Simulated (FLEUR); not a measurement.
# MnH2O2 (Pyrochroite): parallel and opposed starts

Wanted: the moments of MnH2O2 (Pyrochroite) and the energy of each order that was tried.

Calculated with FLEUR MaX-R8.1; PBE with U = 4 eV on Mn d; all-electron FLAPW, Dirac cores, scalar-relativistic bands.

### Step 1. Starting point

The structure is trigonal, space group P-3m1 (No. 164). The conventional cell has a = 3.250 Å, b = 3.250 Å, c = 4.480 Å, α = 90.00°, β = 90.00°, γ = 120.00°. Nearest to Mn lie 6 O at 2.13 Å. Nearest to H lie 1 O at 0.99 Å. Nearest to O lie 1 H at 0.99 Å and 3 Mn at 2.13 Å. Farther neighbours and most contacts between anions are not listed.

As a file:

```
Mn H O
1.0
     3.25000    0.00000    0.00000
    -1.62500    2.81458    0.00000
     0.00000    0.00000    4.48000
Mn H O
1 2 2
Direct
  0.00000 0.00000 0.00000
  0.33333 0.66667 0.44600
  0.66667 0.33333 0.55400
  0.33333 0.66667 0.22600
  0.66667 0.33333 0.77400
```

### Step 2. Start 1: ferro +

The parallel start comes first: it shows whether parallel moments hold. The U counters the self-interaction that shrinks the moments of a localised shell.

inpgen writes inp.xml from crystal.txt; cutoffs, mixing, functional, smearing and local orbitals are then set in the file. The k list default-1 (kpts.xml, not shown) is a Γ-centred 8×8×8 mesh; where the ranks do not divide the number of points, some are split in two of half the weight.

The input, inp.xml:

```
<?xml version="1.0" encoding="UTF-8" standalone="no"?>
<fleurInput fleurInputVersion="0.39">
   <comment>
      MnH2O2
   </comment>
   <calculationSetup>
      <cutoffs Kmax="4.4" Gmax="13.2" GmaxXC="13.2" numbands="0"/>
      <scfLoop itmax="120" minDistance="0.0001" maxIterBroyd="15" imix="Anderson" alpha="0.05" precondParam="0.0" spinf="2.0" sdNocoIR="T"/>
      <coreElectrons ctail="T" frcor="F" kcrel="0" coretail_lmax="0"/>
      <xcFunctional name="pbe" relativisticCorrections="F"/>
      <magnetism jspins="2"/>
      <soc l_soc="F" theta="0.0" phi="0.0" spav="F"/>
      <expertModes spex="0" secvar="F"/>
      <geometryOptimization l_f="F" forcealpha="1.0" forcemix="BFGS" epsdisp="0.00001" epsforce="0.00001"/>
      <ldaU l_linMix="F" mixParam="0.05" spinf="1.0"/>
   </calculationSetup>
   <cell>
      <bzIntegration valenceElectrons="29.0" mode="hist" fermiSmearingEnergy="0.00183747">
         <kPointListSelection listName="default-1"/>
         <xi:include xmlns:xi="http://www.w3.org/2001/XInclude" href="kpts.xml"> </xi:include>
      </bzIntegration>
      <xi:include xmlns:xi="http://www.w3.org/2001/XInclude" href="sym.xml"> </xi:include>
      <bulkLattice scale="1.0">
         <bravaisMatrix>
            <row-1>    6.1416099049499993     0.0000000000000000     0.0000000000000000</row-1>
            <row-2>   -3.0708049524749996     5.3187901978219170     0.0000000000000000</row-2>
            <row-3>    0.0000000000000000     0.0000000000000000     8.4659730382080003</row-3>
         </bravaisMatrix>
      </bulkLattice>
   </cell>
   <atomSpecies>
      <species name="Manganese 4.501" element="Mn" atomicNumber="25">
         <mtSphere radius="2.8" gridPoints="925" logIncrement="0.013"/>
         <atomicCutoffs lmax="10" lnonsphr="8"/>
         <electronConfig flipSpins="F">
            <coreConfig>(1s1/2) (2s1/2) (2p1/2) (2p3/2)</coreConfig>
            <valenceConfig>(3s1/2) (3p1/2) (3p3/2) (4s1/2) (3d3/2) (3d5/2)</valenceConfig>
            <stateOccupation state="(3d3/2)" spinUp="1.7505" spinDown="0.2495"/>
            <stateOccupation state="(3d5/2)" spinUp="3.0" spinDown="0.0"/>
         </electronConfig>
         <energyParameters s="4" p="4" d="3" f="4"/>
         <ldaU l="2" U="4.0" J="0.0" l_amf="F"/>
         <lo type="SCLO" l="0" n="3" eDeriv="0"/>
         <lo type="SCLO" l="1" n="3" eDeriv="0"/>
      </species>
      <species name="Hydrogen (H)" element="H" atomicNumber="1">
         <mtSphere radius="0.79" gridPoints="263" logIncrement="0.03"/>
         <atomicCutoffs lmax="6" lnonsphr="4"/>
         <electronConfig flipSpins="F">
            <coreConfig></coreConfig>
            <valenceConfig>(1s1/2)</valenceConfig>
            <stateOccupation state="(1s1/2)" spinUp="0.500000" spinDown="0.500000"/>
         </electronConfig>
         <energyParameters s="1" p="2" d="3" f="4"/>
      </species>
      <species name="Oxygen (O)" element="O" atomicNumber="8">
         <mtSphere radius="1.03" gridPoints="341" logIncrement="0.03"/>
         <atomicCutoffs lmax="6" lnonsphr="4"/>
         <electronConfig flipSpins="F">
            <coreConfig>(1s1/2)</coreConfig>
            <valenceConfig>(2s1/2) (2p1/2) (2p3/2)</valenceConfig>
            <stateOccupation state="(2p1/2)" spinUp="0.666667" spinDown="0.666667"/>
            <stateOccupation state="(2p3/2)" spinUp="1.333333" spinDown="1.333333"/>
         </electronConfig>
         <energyParameters s="2" p="2" d="3" f="4"/>
      </species>
   </atomSpecies>
   <atomGroups>
      <atomGroup species="Manganese 4.501">
         <relPos label="                   1">.0000000000 .0000000000 .0000000000</relPos>
         <force calculate="T" relaxXYZ="TTT"/>
      </atomGroup>
      <atomGroup species="Hydrogen (H)">
         <relPos label="                   2">1.000/3.000 -1.000/3.000 .4460000000</relPos>
         <relPos label="                   3">-1.000/3.000 1.000/3.000 -.4460000000</relPos>
         <force calculate="T" relaxXYZ="TTT"/>
      </atomGroup>
      <atomGroup species="Oxygen (O)">
         <relPos label="                   4">1.000/3.000 -1.000/3.000 .2260000000</relPos>
         <relPos label="                   5">-1.000/3.000 1.000/3.000 -.2260000000</relPos>
         <force calculate="T" relaxXYZ="TTT"/>
      </atomGroup>
   </atomGroups>
   <output dos="F" band="F" slice="F">
      <bandDOS minEnergy="-.5*Htr" maxEnergy="0.5*Htr" sigma="0.015" storeEVData="T"/>
      <plotting iplot="0" polar="F">
         <plot TwoD="T" vec1="  1.0  0.0  0.0" vec2="  0.0  1.0  0.0" vec3="  0.0  0.0  1.0" zero="  0.0  0.0  0.0" file="plot"/>
      </plotting>
      <moessbauerParams electricFieldGradient="F" isomerShift="F" coreHyperfine="F" valenceHyperfine="F"/>
   </output>
</fleurInput>
```

The input, crystal.txt:

```
MnH2O2
&input film=F cartesian=F /
3.25000000000  0.00000000000  0.00000000000
-1.62500000000  2.81458256230  0.00000000000
0.00000000000  0.00000000000  4.48000000000
1.8897261246
1.0 1.0 1.0

5
25 0.00000000000  0.00000000000  0.00000000000 : 4.501
1 0.33333333333  0.66666666667  0.44600000000
1 0.66666666667  0.33333333333  0.55400000000
8 0.33333333333  0.66666666667  0.22600000000
8 0.66666666667  0.33333333333  0.77400000000

&kpt div1=8 div2=8 div3=8 gamma=T /
```

Started as:

```bash
$ OMP_NUM_THREADS=1 inpgen -f crystal.txt > inpgen.log  # inp.xml is then edited as shown
$ OMP_NUM_THREADS=1 mpirun -n 4 fleur_MPI > fleur.log
```

Output:

```text
Welcome to FLEUR        (www.flapw.de)
      MaX-Release 8.1          (www.max-centre.eu)

 ========== k-point set info ==========
 Selected k-point list: default-1
 k-point list type: mesh
 0 x 0 x 0
 Number of k points: 68

 ------------Calculation Setup---------------------------
 Number of MPI-tasks      :            4
 Number of PE/node        :            4
 Number of OMP-threads    :            1
 k-points in parallel     :            4
 pe's per k-point         :            1
 No of k-point loops      :           17
 Eigenvalue solver        :       lapack
 Number of basis functions:          455
 Approximate size of matrices (H+S) per k-point:         0.003 GB
 --------------------------------------------------------
 no density matrix found ... skipping LDA+U
Nuclear radius smaller than smallest radial mesh point for atom type 2 -- skipping its core isomer shift
 Reset of history
 Iteration:     1   Distance:      25.31407628 me/bohr^3
Nuclear radius smaller than smallest radial mesh point for atom type 2 -- skipping its core isomer shift
 Iteration:     2   Distance:      23.59559925 me/bohr^3
Nuclear radius smaller than smallest radial mesh point for atom type 2 -- skipping its core isomer shift
 Iteration:     3   Distance:      21.83730135 me/bohr^3
Nuclear radius smaller than smallest radial mesh point for atom type 2 -- skipping its core isomer shift
 Iteration:     4   Distance:      13.55886274 me/bohr^3
Nuclear radius smaller than smallest radial mesh point for atom type 2 -- skipping its core isomer shift
 Iteration:     5   Distance:       7.50659848 me/bohr^3
Nuclear radius smaller than smallest radial mesh point for atom type 2 -- skipping its core isomer shift
 Iteration:     6   Distance:       2.12602964 me/bohr^3
Nuclear radius smaller than smallest radial mesh point for atom type 2 -- skipping its core isomer shift
 Iteration:     7   Distance:       0.74698444 me/bohr^3
Nuclear radius smaller than smallest radial mesh point for atom type 2 -- skipping its core isomer shift
 Iteration:     8   Distance:       0.71247880 me/bohr^3
Nuclear radius smaller than smallest radial mesh point for atom type 2 -- skipping its core isomer shift
 Iteration:     9   Distance:       0.06171328 me/bohr^3
Nuclear radius smaller than smallest radial mesh point for atom type 2 -- skipping its core isomer shift
 Iteration:    10   Distance:       0.04698613 me/bohr^3
Nuclear radius smaller than smallest radial mesh point for atom type 2 -- skipping its core isomer shift
 Iteration:    11   Distance:       0.01186265 me/bohr^3
Nuclear radius smaller than smallest radial mesh point for atom type 2 -- skipping its core isomer shift
 Iteration:    12   Distance:       0.00994560 me/bohr^3
Nuclear radius smaller than smallest radial mesh point for atom type 2 -- skipping its core isomer shift
 Iteration:    13   Distance:       0.00318631 me/bohr^3
Nuclear radius smaller than smallest radial mesh point for atom type 2 -- skipping its core isomer shift
 Iteration:    14   Distance:       0.00256678 me/bohr^3
Nuclear radius smaller than smallest radial mesh point for atom type 2 -- skipping its core isomer shift
 Iteration:    15   Distance:       0.00062057 me/bohr^3
Nuclear radius smaller than smallest radial mesh point for atom type 2 -- skipping its core isomer shift
 Iteration:    16   Distance:       0.00008457 me/bohr^3

 ********************************************************************
 Run finished successfully
 Stop message:
   all done
 ********************************************************************

--- out.xml (last complete iteration) ---
<iteration numberForCurrentRun="   16" overallNumber="   16">
         [... left out ...]
         <bandgap value="1.3913562143" units="eV"/>
         <sumValenceSingleParticleEnergies value="21.4305394760" units="Htr"/>
         <FermiEnergy value="1.4872583104" units="Htr"/>
         <valenceDensity>
            <mtCharges spin="1">
               <mtCharge atomType="1" total="9.8918382" s="1.2401363" p="3.3609544" d="5.0855277" f="0.1211789"/>
               <mtCharge atomType="2" total="0.1698886" s="0.1547128" p="0.0129451" d="0.0019078" f="0.0002862"/>
               <mtCharge atomType="3" total="1.4355305" s="0.4533287" p="0.9805828" d="0.0014146" f="0.0001751"/>
            </mtCharges>
            <mtCharges spin="2">
               <mtCharge atomType="1" total="5.1483974" s="1.2015160" p="3.3242174" d="0.4225421" f="0.1186778"/>
               <mtCharge atomType="2" total="0.1664507" s="0.1517036" p="0.0125738" d="0.0018610" f="0.0002774"/>
               <mtCharge atomType="3" total="1.3938134" s="0.4435668" p="0.9491493" d="0.0009228" f="0.0001475"/>
            </mtCharges>
            <spinDependentCharge spin="1" total="17.0000000" interstitial="3.8973237" mtSpheres="13.1026763"/>
            <spinDependentCharge spin="2" total="12.0000000" interstitial="3.7310743" mtSpheres="8.2689257"/>
            <totalCharge value="29.0000000000"/>
         </valenceDensity>
         [... left out ...]
         <allElectronCharges>
            <spinDependentCharge spin="1" total="24.0000000" interstitial="3.8974335" mtSpheres="20.1025665"/>
            <spinDependentCharge spin="2" total="19.0000000" interstitial="3.7311839" mtSpheres="15.2688161"/>
            <totalCharge value="42.9999999981"/>
         </allElectronCharges>
         <magneticMomentsInMTSpheres units="muBohr">
            <globalMagMoment atomType="1" vec="0.00000   0.00000   4.74344"/>
            <localMagMoment atomType="1" vec="0.00000   0.00000   4.74344"/>
            <globalMagMoment atomType="2" vec="0.00000   0.00000   0.00344"/>
            <localMagMoment atomType="2" vec="0.00000   0.00000   0.00344"/>
            <globalMagMoment atomType="3" vec="0.00000   0.00000   0.04172"/>
            <localMagMoment atomType="3" vec="0.00000   0.00000   0.04172"/>
         </magneticMomentsInMTSpheres>
         <moessbauerParams unitsHFF="kG" unitsIS="e/bohr^3" unitsEFG="Htr/bohr^2">
         </moessbauerParams>
         <totalEnergy value="    -1310.0808999273" units="Htr">
            <sumOfEigenvalues value="     -695.6188784395">
               <coreElectrons value="-717.0494179155"/>
               <valenceElectrons value="21.4305394760"/>
            </sumOfEigenvalues>
            <densityCoulombPotentialIntegral value="-1928.0712770426"/>
            <densityEffectivePotentialIntegral value="-2018.9845776377"/>
            <chargeDenXCDenIntegral value="-70.2152984114"/>
            <FockExchangeEnergyValence value="0.0000000000"/>
            <FockExchangeEnergyCore value="0.0000000000"/>
            <atomTypeDependentContributions atomType="1">
               <electronNucleiInteractionDifferentMTs value="1386.9973538286"/>
               <MadelungTerm value="-18.9010110237"/>
            </atomTypeDependentContributions>
            <atomTypeDependentContributions atomType="2">
               <electronNucleiInteractionDifferentMTs value="0.7088497266"/>
               <MadelungTerm value="-1.9239020010"/>
            </atomTypeDependentContributions>
            <atomTypeDependentContributions atomType="3">
               <electronNucleiInteractionDifferentMTs value="160.5967942897"/>
               <MadelungTerm value="-30.4529190531"/>
            </atomTypeDependentContributions>
            <dftUCorrection value="-0.3851677297"/>
            <tkbTimesEntropy value="0.0000000000"/>
            <freeEnergy value="-1310.0808999273"/>
            <extrapolationTo0K value="-1310.0808999273"/>
         </totalEnergy>
         <ldaUDensityMatrix>
            <densityMatrixFor spin="1" atomType="1" uIndex="1" l="2" U="4.00000000" J="0.00000000">
               (+1.02295,+0.00000) (+0.00000,+0.00000) (+0.00000,+0.00000) (+0.00000,+0.04101) (+0.00000,+0.00000)
               (+0.00000,+0.00000) (+1.03117,+0.00000) (+0.00000,+0.00000) (+0.00000,+0.00000) (+0.00000,-0.04101)
               (+0.00000,+0.00000) (+0.00000,+0.00000) (+0.97728,+0.00000) (+0.00000,+0.00000) (+0.00000,+0.00000)
               (+0.00000,-0.04101) (+0.00000,+0.00000) (+0.00000,+0.00000) (+1.03117,+0.00000) (+0.00000,+0.00000)
               (+0.00000,+0.00000) (+0.00000,+0.04101) (+0.00000,+0.00000) (+0.00000,+0.00000) (+1.02295,+0.00000)
            </densityMatrixFor>
            <densityMatrixFor spin="2" atomType="1" uIndex="1" l="2" U="4.00000000" J="0.00000000">
               (+0.09075,+0.00000) (+0.00000,+0.00000) (+0.00000,+0.00000) (+0.00000,+0.06698) (+0.00000,+0.00000)
               (+0.00000,+0.00000) (+0.11033,+0.00000) (+0.00000,+0.00000) (+0.00000,+0.00000) (+0.00000,-0.06698)
               (+0.00000,+0.00000) (+0.00000,+0.00000) (+0.02038,+0.00000) (+0.00000,+0.00000) (+0.00000,+0.00000)
               (+0.00000,-0.06698) (+0.00000,+0.00000) (+0.00000,+0.00000) (+0.11033,+0.00000) (+0.00000,+0.00000)
               (+0.00000,+0.00000) (+0.00000,+0.06698) (+0.00000,+0.00000) (+0.00000,+0.00000) (+0.09075,+0.00000)
            </densityMatrixFor>
         </ldaUDensityMatrix>
         <ldaUDensityMatrixConvergence>
            <distance spin="1" distance="0.000001"/>
            <distance spin="2" distance="0.000001"/>
         </ldaUDensityMatrixConvergence>
         <densityConvergence units="me/bohr^3">
            <chargeDensity spin="1" distance="0.0000610603"/>
            <chargeDensity spin="2" distance="0.0000477931"/>
            <overallChargeDensity distance="0.0000698036"/>
            <spinDensity distance="0.0000845727"/>
         </densityConvergence>
      </iteration>
```

Run time: 33 s. Hardware: 4 MPI ranks of Intel Xeon Platinum 8488C (Sapphire Rapids), shared host; peak memory 0.33 GiB.

Spin moment in the muffin-tin sphere by atom:

| atom | spin moment in the muffin-tin sphere (μB) |
| --- | --- |
| Mn1 | 4.74 |
| H2 | 0.00 |
| H3 | 0.00 |
| O4 | 0.04 |
| O5 | 0.04 |

Numbers from this step:

| Item | Value |
| --- | --- |
| free energy | -35649.1174 eV |
| program's band gap on this mesh (in a metal only a level spacing) | 1.391 eV |
| magnetization | 5 μB |
| final state | ferromagnetic |

After 16 cycles the largest moment stands at 4.74 μB.

(Continued in part 2 of 4.)

[Logs and program files are shortened in this print: banners, set-up blocks, solver, clock and traceback lines can be left out without a mark of their own.]

[Logs are printed without paths, hosts, clocks, repeated set-up lines and the standing remarks that a program may print on its own settings, such as how far it seeks lower states.]

[Hosts, paths, dates, database ids (printed as entryN), source tags and the programs' standing remarks are cut or masked in the printed files.]

[Where a cell is said to come from a database of computed structures, the database is the Materials Project.]
